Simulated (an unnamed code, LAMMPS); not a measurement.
# Liquid 53SiO2-47Li2O (mol %) at 2000 K (102 atoms): cost and accuracy of settings

Aim: see how far forces, energy, pressure and gap of liquid 53SiO2-47Li2O (mol %) at 2000 K (102 atoms) move when the settings change, and what each change costs. A setting counts as converged where the r.m.s. difference of forces stays under 1 % of the r.m.s. force.

Method: Kohn-Sham DFT, PBE, PAW (set soft_2), plane waves, in the unnamed code.

### 1. The starting structure

The cell holds 102 atoms: 18 Si, 32 Li and 52 O. Its edges and angles: a = 10.361 Å, b = 10.361 Å, c = 10.361 Å, α = 90.0°, β = 90.0°, γ = 90.0°. 102 atoms (18 Si, 32 Li, 52 O) placed at random at 2.33 g/cm³, melted at 4000 K for 10 ps at fixed volume with the Morse and Coulomb pair potential with partial charges (Pedone, Malavasi, Menziani, Cormack and Segre, J. Phys. Chem. B 110, 11780 (2006)). Snapshot at the end of a hold of 10 ps at 2000 K and fixed volume.

What the set-up can't give: The network of bonds at the start is that of the classical potential that made the cell, and needn't be the one that DFT or experiment would give. The Brillouin zone is sampled at Γ only, in a cell whose shortest periodic width is 10 Å.

### 2. How the cell was made

A classical potential makes the cell.

This step: classical MD, Morse and Coulomb pair potential with partial charges (Pedone, Malavasi, Menziani, Cormack and Segre, J. Phys. Chem. B 110, 11780 (2006)) (LAMMPS 22 Jul 2025 - Update 4).

in.lmp reads:

```
# melt-quench of Si18Li32O52
units metal
atom_style charge
boundary p p p
region box block 0 10.3615 0 10.3615 0 10.3615
create_box 3 box
mass 1 28.0850   # Si
mass 2 6.9400   # Li
mass 3 15.9990   # O
create_atoms 1 random 18 838140 NULL overlap 1.5 maxtry 2000
create_atoms 2 random 32 838147 NULL overlap 1.5 maxtry 2000
create_atoms 3 random 52 838154 NULL overlap 1.5 maxtry 2000
pair_style hybrid/overlay pedone 5.5 coul/long 8.0
pair_coeff * * coul/long
pair_coeff 1 3 pedone 0.340554 2.006700 2.100000 1   # Si-O
pair_coeff 2 3 pedone 0.001114 3.429506 2.681360 1   # Li-O
pair_coeff 3 3 pedone 0.042395 1.379316 3.618701 22   # O-O
set type 1 charge 2.4
set type 2 charge 0.6
set type 3 charge -1.2
kspace_style pppm 1.0e-4
neigh_modify delay 0 every 1 check yes
thermo_style custom step time temp pe press density
thermo_modify norm yes
timestep 0.002
thermo 100
min_style cg
minimize 1e-4 1e-4 200 2000
reset_timestep 0
velocity all create 4000 838141 mom yes dist gaussian
fix lim all nve/limit 0.05
fix lan all langevin 4000 4000 0.2 838142 zero yes
thermo 500
run 1000 post no
# [... 10 lines left out ...]
compute msd all msd com yes
thermo 1250
fix md all nvt temp 2000 2000 0.2
run 5000 post no
print "== T2000: mean square displacement over the hold $(c_msd[4]:%.2f) A^2"
unfix md
uncompute msd
write_dump all custom T2000.dump id type xs ys zs modify sort id
```

The run is started by

```bash
lmp -in in.lmp -log none -nocite
```

Numbers of over 12 decimals in the logs are rounded to 6 here.

What it wrote:

```text
LAMMPS (22 Jul 2025 - Update 4)
Created orthogonal box = (0 0 0) to (10.3615 10.3615 10.3615)
Created 18 atoms
Created 32 atoms
Created 52 atoms
PPPM initialization ...
  G vector (1/distance) = 0.37010828
  grid = 10 10 10
  estimated relative force accuracy = 8.7847618e-05
   Step          Time           Temp          PotEng         Press         Density
         0   0              0             -2.373694       660056.4       2.3279985
        80   0.16           0             -11.285166      20284.946      2.3279985
Minimization stats:
  Stopping criterion = energy tolerance
  Energy initial, next-to-last, final =
     -2.37369395647579  -11.2842494795156  -11.2851655756675
  Force two-norm initial, final = 279.71567 1.9098068
  Iterations, force evaluations = 80 107
   Step          Time           Temp          PotEng         Press         Density
         0   0              4000          -11.285166      70426.433      2.3279985
       500   1              1387.6252     -11.06148       30312.157      2.3279985
      1000   2              1713.6473     -11.132535      25561.839      2.3279985
   Step          Time           Temp          PotEng         Press         Density
      1000   2              1713.6473     -11.132535      25561.839      2.3279985
      1666   3.332          3996.4576     -10.629738      114920.8       2.3279985
      2499   4.998          3995.8683     -10.711585      132773.23      2.3279985
      3332   6.664          3552.094      -10.769052      144092.44      2.3279985
      4165   8.33           4543.5321     -10.738781      98467.689      2.3279985
      4998   9.996          3793.8068     -10.714241      96099.364      2.3279985
      5831   11.662         4230.4509     -10.706406      125399.97      2.3279985
[... 1 line left out ...]
   Step          Time           Temp          PotEng         Press         Density
[... 5 lines left out ...]
   Step          Time           Temp          PotEng         Press         Density
[... 2 lines left out ...]
     12500   25             1824.3066     -11.035416      66081.14       2.3279985
     13750   27.5           2176.2327     -11.088996      69254.587      2.3279985
     15000   30             1936.7448     -11.104424      45547.492      2.3279985
     16000   32             2475.8321     -11.117052      61981.758      2.3279985
== T2000: mean square displacement over the hold 32.74 A^2
```

### 3. Plane-wave single point

The first run fixes the reference, at a cutoff of 420 eV.

input.yaml reads:

```yaml
crystal:
  lattice:
    - [10.3615, 0.0, 0.0]
    - [0.0, 10.3615, 0.0]
    - [0.0, 0.0, 10.3615]
  atoms:
    - { symbol: Si, position: [0.56148, 0.05315, 0.60843] }
    - { symbol: Si, position: [0.40161, 0.82151, 0.60618] }
    - { symbol: Si, position: [0.86312, 0.21544, 0.31651] }
    - { symbol: Si, position: [0.00406, 0.72722, 0.14643] }
    - { symbol: Si, position: [0.11114, 0.55262, 0.77545] }
    - { symbol: Si, position: [0.95073, 0.4288, 0.95588] }
    - { symbol: Si, position: [0.59857, 0.30571, 0.20039] }
    - { symbol: Si, position: [0.20316, 0.01324, 0.98066] }
    - { symbol: Si, position: [0.2897, 0.58906, 0.46481] }
    - { symbol: Si, position: [0.55279, 0.84043, 0.19972] }
    - { symbol: Si, position: [0.04024, 0.99587, 0.21899] }
    - { symbol: Si, position: [0.27672, 0.61449, 0.15171] }
    - { symbol: Si, position: [0.25452, 0.33653, 0.64314] }
    - { symbol: Si, position: [0.85994, 0.02061, 0.54681] }
    - { symbol: Si, position: [0.9576, 0.10763, 0.83392] }
    - { symbol: Si, position: [0.70601, 0.47157, 0.81717] }
    - { symbol: Si, position: [0.69517, 0.56455, 0.54016] }
    - { symbol: Si, position: [0.89676, 0.82438, 0.88825] }
    - { symbol: Li, position: [0.09293, 0.81006, 0.4737] }
    - { symbol: Li, position: [0.31849, 0.21472, 0.41581] }
    - { symbol: Li, position: [0.3864, 0.47352, 0.87886] }
    - { symbol: Li, position: [0.70768, 0.97444, 0.09593] }
    - { symbol: Li, position: [0.79333, 0.45433, 0.19528] }
    - { symbol: Li, position: [0.30016, 0.93844, 0.42093] }
    - { symbol: Li, position: [0.38691, 0.07312, 0.22246] }
    - { symbol: Li, position: [0.57381, 0.32909, 0.53005] }
    - { symbol: Li, position: [0.74067, 0.59664, 0.27711] }
    - { symbol: Li, position: [0.61924, 0.11271, 0.35982] }
    - { symbol: Li, position: [0.11029, 0.11518, 0.47216] }
    - { symbol: Li, position: [0.53354, 0.07347, 0.00978] }
    - { symbol: Li, position: [0.32298, 0.29446, 0.1265] }
    - { symbol: Li, position: [0.77779, 0.79545, 0.35062] }
    - { symbol: Li, position: [0.10686, 0.80922, 0.71827] }
    - { symbol: Li, position: [0.41929, 0.96138, 0.92406] }
    - { symbol: Li, position: [0.83497, 0.31316, 0.67908] }
    - { symbol: Li, position: [0.99833, 0.67856, 0.41326] }
    - { symbol: Li, position: [0.66501, 0.86506, 0.71265] }
    - { symbol: Li, position: [0.85166, 0.70849, 0.62011] }
    - { symbol: Li, position: [0.51397, 0.25362, 0.83365] }
    - { symbol: Li, position: [0.70172, 0.14503, 0.81887] }
    - { symbol: Li, position: [0.88023, 0.18175, 0.07429] }
    - { symbol: Li, position: [0.34589, 0.72624, 0.85421] }
    - { symbol: Li, position: [0.60654, 0.6302, 0.0736] }
    - { symbol: Li, position: [0.92126, 0.44751, 0.51048] }
    - { symbol: Li, position: [0.50702, 0.55798, 0.29888] }
    - { symbol: Li, position: [0.31715, 0.02444, 0.68189] }
    - { symbol: Li, position: [0.62029, 0.69494, 0.77076] }
    - { symbol: Li, position: [0.51102, 0.7161, 0.91973] }
    - { symbol: Li, position: [0.42784, 0.53818, 0.71221] }
    - { symbol: Li, position: [0.07696, 0.41145, 0.23202] }
    - { symbol: O, position: [0.63051, 0.7226, 0.22073] }
    - { symbol: O, position: [0.75278, 0.77152, 0.86739] }
    - { symbol: O, position: [0.59424, 0.4518, 0.178] }
    - { symbol: O, position: [0.93544, 0.1003, 0.66049] }
    - { symbol: O, position: [0.25463, 0.17986, 0.60848] }
    - { symbol: O, position: [0.95085, 0.12086, 0.22107] }
    - { symbol: O, position: [0.25694, 0.89426, 0.87337] }
    - { symbol: O, position: [0.11707, 0.40835, 0.69744] }
    - { symbol: O, position: [0.47967, 0.24823, 0.28174] }
    - { symbol: O, position: [0.47254, 0.79213, 0.73973] }
    - { symbol: O, position: [0.56212, 0.52389, 0.85591] }
    - { symbol: O, position: [0.96094, 0.34788, 0.36306] }
    - { symbol: O, position: [0.81986, 0.59048, 0.44896] }
    - { symbol: O, position: [0.97269, 0.89294, 0.79689] }
    - { symbol: O, position: [0.6498, 0.94739, 0.27792] }
    - { symbol: O, position: [0.94784, 0.35466, 0.08819] }
    - { symbol: O, position: [0.09704, 0.09466, 0.87993] }
    - { symbol: O, position: [0.92725, 0.90589, 0.49157] }
    - { symbol: O, position: [0.55033, 0.86756, 0.04286] }
    - { symbol: O, position: [0.67508, 0.71237, 0.59587] }
    - { symbol: O, position: [0.95921, 0.76469, 0.00509] }
    - { symbol: O, position: [0.59591, 0.23202, 0.0714] }
    - { symbol: O, position: [0.06448, 0.51974, 0.92994] }
    - { symbol: O, position: [0.58295, 0.48857, 0.48437] }
    - { symbol: O, position: [0.20818, 0.48225, 0.1422] }
    - { symbol: O, position: [0.52938, 0.06815, 0.75784] }
    - { symbol: O, position: [0.83489, 0.12762, 0.43601] }
    - { symbol: O, position: [0.80179, 0.49162, 0.92856] }
    [... 18 atom lines left out ...]
    - { symbol: O, position: [0.36702, 0.35153, 0.7507] }
    - { symbol: O, position: [0.17584, 0.02058, 0.31552] }
    - { symbol: O, position: [0.95192, 0.85476, 0.24301] }
    - { symbol: O, position: [0.29099, 0.43642, 0.52049] }
    - { symbol: O, position: [0.35686, 0.64729, 0.02406] }
    - { symbol: O, position: [0.33498, 0.58195, 0.3021] }
kpoints:
  mp_grid: { grid: [1, 1, 1] }
hamiltonian:
  xc: pbe
scf:
  occupations: { method: gaussian, width: 0.05 }
output:
  forces: true
  stress: true
  populations: true
  dos:
    method: { smearing: { sigma: 0.15 } }
    de: 0.1
    projected: { site_lists: { Li: [Li], O: [O], Si: [Si] } }
  eigenvalues: true
  write_density: true
  write_potential: true
  volumetric_format: npy
```

The run is started by

```bash
dft run input.yaml --threads 4 --pin off --max-ram 8192MiB --backend cpu --events-out ev --progress --plain --runs-dir out
```

What it wrote:

```text
Engine: dft, aarch64-unknown-linux-gnu
Pseudopotentials: kind: paw
Pseudopotential: Si, paw, valence charge 4, recommended cutoff 420 eV (normal), Si.paw
Pseudopotential: Li, paw, valence charge 3, recommended cutoff 420 eV (normal), Li.paw
Pseudopotential: O, paw, valence charge 6, recommended cutoff 420 eV (normal), O.paw
[... 5 lines on functional and potentials left out ...]
Crystal: 102 atoms, lattice volume = 1112.418 Å³
Basis set: ecut = 420 eV, 21823 PW (Γ), exchange–correlation on 144×144×144 points (8 copies of the dense FFT grid, shifted against one another)
Bands: 342, of which v1, the nominal top of the filled ones, is band 240 counted from 1 (239 counted from 0)
Symmetry: 1 space group operations
Space group: P1 (ITA 1), of the structure as read, at distance tolerance 1.0e-4 Å
k-points: 1
[... 7 lines on functional and potentials left out ...]
Initial density: superposition of atomic densities (neutral atoms: chi_scale 0, normalization atom), corrected by the library's trained network
Initial wavefunctions: pseudopotential atomic-orbital guess
Functional: x = pbe(κ = 0.804, μ = 0.219515), c = pbe(β = 0.066725)
SCF iter   1: F=—  HF=-47589.064576 eV  |F-HF|=—  |Δ(HF+E_count)|=         —  Δρ=3.61e-3  dr2=2.66e-1  ethr=1.77e-3  ⟨swp⟩=6.0  Hψ=1513  notcnv=0  defer=42
preconditioner: auto → Resta (q_TF=auto, 2.372 Å⁻¹)  ε∞=3.2  [insulator: Δε(μ)=2.281 eV  Ē_g=15.324 eV  σ=0.050 eV  W_gap=1.00  n_scr=250 (ndim 8)  ℏωp=22.7 eV  f_vac=0.073  D(μ)=0.00/eV (n_scr^D=0)  ε∞_Penn≈3.2]
SCF iter   2: F=—  HF=-47589.006485 eV  |F-HF|=—  |Δ(HF+E_count)|=   5.81e-2  Δρ=1.97e-3  dr2=6.05e-2  ethr=5.54e-5  ⟨swp⟩=2.0  Hψ=558  notcnv=0  defer=94
SCF iter   3: F=—  HF=-47588.995622 eV  |F-HF|=—  |Δ(HF+E_count)|=   1.09e-2  Δρ=8.11e-4  dr2=1.88e-2  ethr=1.26e-5  ⟨swp⟩=2.0  Hψ=404  notcnv=0  defer=94
SCF iter   4: F=—  HF=-47588.991551 eV  |F-HF|=—  |Δ(HF+E_count)|=   4.07e-3  Δρ=3.35e-4  dr2=1.57e-3  ethr=3.93e-6  ⟨swp⟩=2.0  Hψ=404  notcnv=0  defer=94
SCF iter   5: F=—  HF=-47588.991629 eV  |F-HF|=—  |Δ(HF+E_count)|=   7.86e-5  Δρ=2.43e-4  dr2=5.59e-4  ethr=3.27e-7  ⟨swp⟩=2.0  Hψ=448  notcnv=0  defer=94
SCF iter   6: F=—  HF=-47588.991572 eV  |F-HF|=—  |Δ(HF+E_count)|=   5.78e-5  Δρ=4.85e-5  dr2=2.70e-5  ethr=1.17e-7  ⟨swp⟩=2.0  Hψ=427  notcnv=0  defer=94
SCF iter   7: F=—  HF=-47588.992838 eV  |F-HF|=—  |Δ(HF+E_count)|=   1.27e-3  Δρ=2.77e-5  dr2=7.26e-6  ethr=5.62e-9  ⟨swp⟩=2.0  Hψ=582  notcnv=0  defer=98
SCF iter   8: F=—  HF=-47588.992841 eV  |F-HF|=—  |Δ(HF+E_count)|=   2.51e-6  Δρ=1.17e-5  dr2=1.45e-6  ethr=1.51e-9  ⟨swp⟩=2.0  Hψ=448  notcnv=0  defer=98
SCF iter   9: F=—  HF=-47588.992841 eV  |F-HF|=—  |Δ(HF+E_count)|=   6.21e-7  Δρ=3.44e-6  dr2=1.45e-7  ethr=3.03e-10  ⟨swp⟩=2.0  Hψ=411  notcnv=0  defer=98
SCF iter  10: F=-47588.992841 eV  HF=-47588.992841 eV  |F-HF|=1.12e-8  |Δ(HF+E_count)|=   1.47e-7  Δρ=2.36e-6  dr2=5.90e-8  ethr=2.08e-11  ⟨swp⟩=19.0  Hψ=2803  notcnv=0
SCF 1 converged in 10 iterations: F = -47588.992841 eV  dr2 = 5.90e-8
  greatest PAW one-centre occupation: 1.000 electrons in one spin orbital (limit 2), on the Li atom at site 25 (counted from 0), in its partial waves of l = 0
SCF converged after 10 iterations
Free energy (F): -47588.992841 eV
Harris-Foulkes:  -47588.992841 eV  (|F-HF|=1.12e-8)
Internal energy: -47588.992841 eV  (E = F + TS)
E sigma→0 (E₀):  -47588.992841 eV
Fermi energy:    5.884799 eV
--- Per-component energies (eV) ---
  E_band       = -3976.066548
  E_kinetic    = 10814.431740
  E_local      = -28894.502866  (includes V_loc(G=0)·N_el)
  E_nonlocal   = 1889.850308
  E_hartree    = 10421.669239
  E_xc         = -5245.989428
  E_vxc        = -6274.973810  (∫ρ·V_xc dr)
  E_paw        = -18163.278202  (= ΣΔE_a)
  E_vpaw       = -2354.333661  (= ΣTr[D̂ρ^β])
  E_aug_tail   = 0.131645  (compensation charges beyond the density's cutoff)
  E_ewald      = -18411.305278
  E_smearing   = -0.000000  (= −TS)
  E_closure    = 0.000000  (closes the sum)
  Σ components = -47588.992841   (vs F -47588.992841, Δ=0.00e0)
--- Forces (eV/Å), atoms counted from 1 ---
  atom   1  Si     1.44722950     1.46340713    -0.06557283
  atom   2  Si    -1.56262748    -3.92500785    -0.09765782
  atom   3  Si     6.35272410     3.44667620     2.21048014
  atom   4  Si    -0.92124635    -0.73571214     0.87410573
  atom   5  Si    -2.58601479     0.18546178     0.11278592
  atom   6  Si    -2.69782206    -4.89072371    -1.07259046
  atom   7  Si    -3.33157897    -1.30165582    -0.09424507
  atom   8  Si     0.57263360    -2.92418131    -5.68550551
  atom   9  Si    -1.64358519    -3.48896661    -4.96097578
  atom  10  Si     0.01113276     6.07121732     0.03087773
  atom  11  Si     2.89150088    -2.71388110     3.10839356
  atom  12  Si     0.40282644    -0.64695205     1.06282221
  atom  13  Si    -0.18440759     0.27522390     1.52127772
  atom  14  Si    -2.60121624     2.94474120     3.01771332
[...]
atom 101  O      2.37122863     0.20461389    -0.58462128
  atom 102  O      1.63023094     0.70200056     1.54620666
  max |Σ_I F_I| component: 7.44e-5 eV/Å
--- Stress (GPa, compression-positive) ---
        8.304919       0.452894      -1.715404
        0.452893       5.798086      -3.063239
       -1.715405      -3.063238       7.006550
  P = ⅓ Tr σ = 7.0365 GPa (70.365 kbar)
--- Band table (eV) ---
  k-point 0: bands = ["-42.2118", "-42.1086", "-41.9161", "-41.8218", [... 326 levels ...], "14.3210", "14.3887", "14.4442", "14.4904", "14.5095", "14.5705", "14.5986", "14.6601", "14.7358", "14.7849", "14.7969", "14.8920"]
--- Löwdin populations: 102 sites ---
  site symbol       q [e]
     0     Si      2.3985
     1     Si      2.3547
     2     Si      2.3715
[...]
101      O      6.8600
  spilling = 0.012744 (of n_electrons = 480.000000)
```

Elapsed: 15 s, on 4 threads of Arm Neoverse V2, shared host; peak memory 1.4 GiB.

Reading the cycles: dr2 is the Hartree energy of the density residual (eV), the measure of convergence; HF is the Harris–Foulkes estimate of the energy, which meets the free energy F at convergence.

Numbers from this run:

- free energy: -47588.9928 eV
- free energy per atom: -466.5588 eV/atom
- SCF cycles: 10
- pressure: 7.037 GPa
- r.m.s. force component: 1.987 eV/Å
- longest force: 10.09 eV/Å
- Fermi energy: 5.885 eV
- gap (highest filled to lowest empty level): 1.969 eV
- spilling of the projection: 0.01274

The r.m.s. force component of 2.0 eV/Å and the pressure of 7.0 GPa set the scale for the differences below.

### 4. Own harder PAW set (930 eV)

The potentials are swapped, which tests an error that a higher cutoff doesn't remove. Both sets freeze the same number of core electrons. Besides, the cutoff goes from 420 to 930 eV.

This step: Kohn-Sham DFT, PBE, PAW (dft set), plane waves (unnamed code).

input.yaml, the sections that differ from step 3:

```yaml
hamiltonian:
  xc: pbe
  pseudopotentials: { kind: paw, source: dft }
output:
  forces: true
  stress: true
  populations: true
  dos:
    method: { smearing: { sigma: 0.08 } }
    de: 0.1
    projected: { site_lists: { Li: [Li], O: [O], Si: [Si] } }
  eigenvalues: true
# crystal, kpoints, scf: as in step 3
```

What it wrote:

```text
[...]
Crystal: 102 atoms, lattice volume = 1112.418 Å³
Basis set: ecut = 930 eV, 71591 PW (Γ), exchange–correlation on 240×240×240 points (8 copies of the dense FFT grid, shifted against one another)
Bands: 342, of which v1, the nominal top of the filled ones, is band 240 counted from 1 (239 counted from 0)
Symmetry: 1 space group operations
[...]
k-points: 1
[...]
SCF iter   1: F=—  HF=-47637.750304 eV  |F-HF|=—  |Δ(HF+E_count)|=         —  Δρ=1.13e-1  dr2=1.58e2  ethr=3.10e-3  ⟨swp⟩=7.0  Hψ=1674  notcnv=0  defer=78
[...]
SCF iter  12: F=—  HF=-47587.793503 eV  |F-HF|=—  |Δ(HF+E_count)|=   6.22e-7  Δρ=6.58e-6  dr2=4.15e-7  ethr=5.08e-10  ⟨swp⟩=2.0  Hψ=447  notcnv=0  defer=98
SCF iter  13: F=-47587.793503 eV  HF=-47587.793503 eV  |F-HF|=4.77e-9  |Δ(HF+E_count)|=   1.76e-7  Δρ=2.64e-6  dr2=7.00e-8  ethr=2.08e-11  ⟨swp⟩=20.0  Hψ=2662  notcnv=0
SCF 1 converged in 13 iterations: F = -47587.793503 eV  dr2 = 7.00e-8
[...]
SCF converged after 13 iterations
Free energy (F): -47587.793503 eV
[...]
Internal energy: -47587.793503 eV  (E = F + TS)
E sigma→0 (E₀):  -47587.793503 eV
Fermi energy:    5.816153 eV
[...]
Σ components = -47587.793503   (vs F -47587.793503, Δ=0.00e0)
--- Forces (eV/Å), atoms counted from 1 ---
  atom   1  Si     1.44235218     1.46979609    -0.06487397
  atom   2  Si    -1.56465523    -3.91403277    -0.09146427
  atom   3  Si     6.34010869     3.44415509     2.21117378
  atom   4  Si    -0.91581743    -0.73702620     0.87241400
[...]
atom 102  O      1.63302656     0.70294068     1.54042215
  max |Σ_I F_I| component: 6.51e-5 eV/Å
--- Stress (GPa, compression-positive) ---
        8.227774       0.453465      -1.715117
        0.453465       5.734125      -3.053671
       -1.715117      -3.053671       6.939759
  P = ⅓ Tr σ = 6.9672 GPa (69.672 kbar)
--- Band table (eV) ---
[...]
--- Löwdin populations: 102 sites ---
  site symbol       q [e]
     0     Si      2.3281
     1     Si      2.2871
     2     Si      2.3093
[...]
101      O      6.8835
  spilling = 0.012358 (of n_electrons = 480.000000)
```

Run time: 48 s. Hardware: 4 threads; peak memory 4.1 GiB.

Keys that differ from the reference: hamiltonian.pseudopotentials.kind = "paw" and hamiltonian.pseudopotentials.source = "dft".

Forces differ from the reference by 8.8 meV/Å r.m.s., 0.44 % of their size; the pressure by -0.069 GPa. It took 48 s and 13 cycles; the reference's time can't be set against it, since the two runs asked for unlike analyses.

(Continued in part 2 of 3.)

[Logs are printed without paths, hosts, clocks, repeated set-up lines and the standing remarks that a program may print on its own settings, such as how far it seeks lower states.]

[Hosts, paths, dates, database ids (printed as entryN), source tags and the programs' standing remarks are cut or masked in the printed files.]
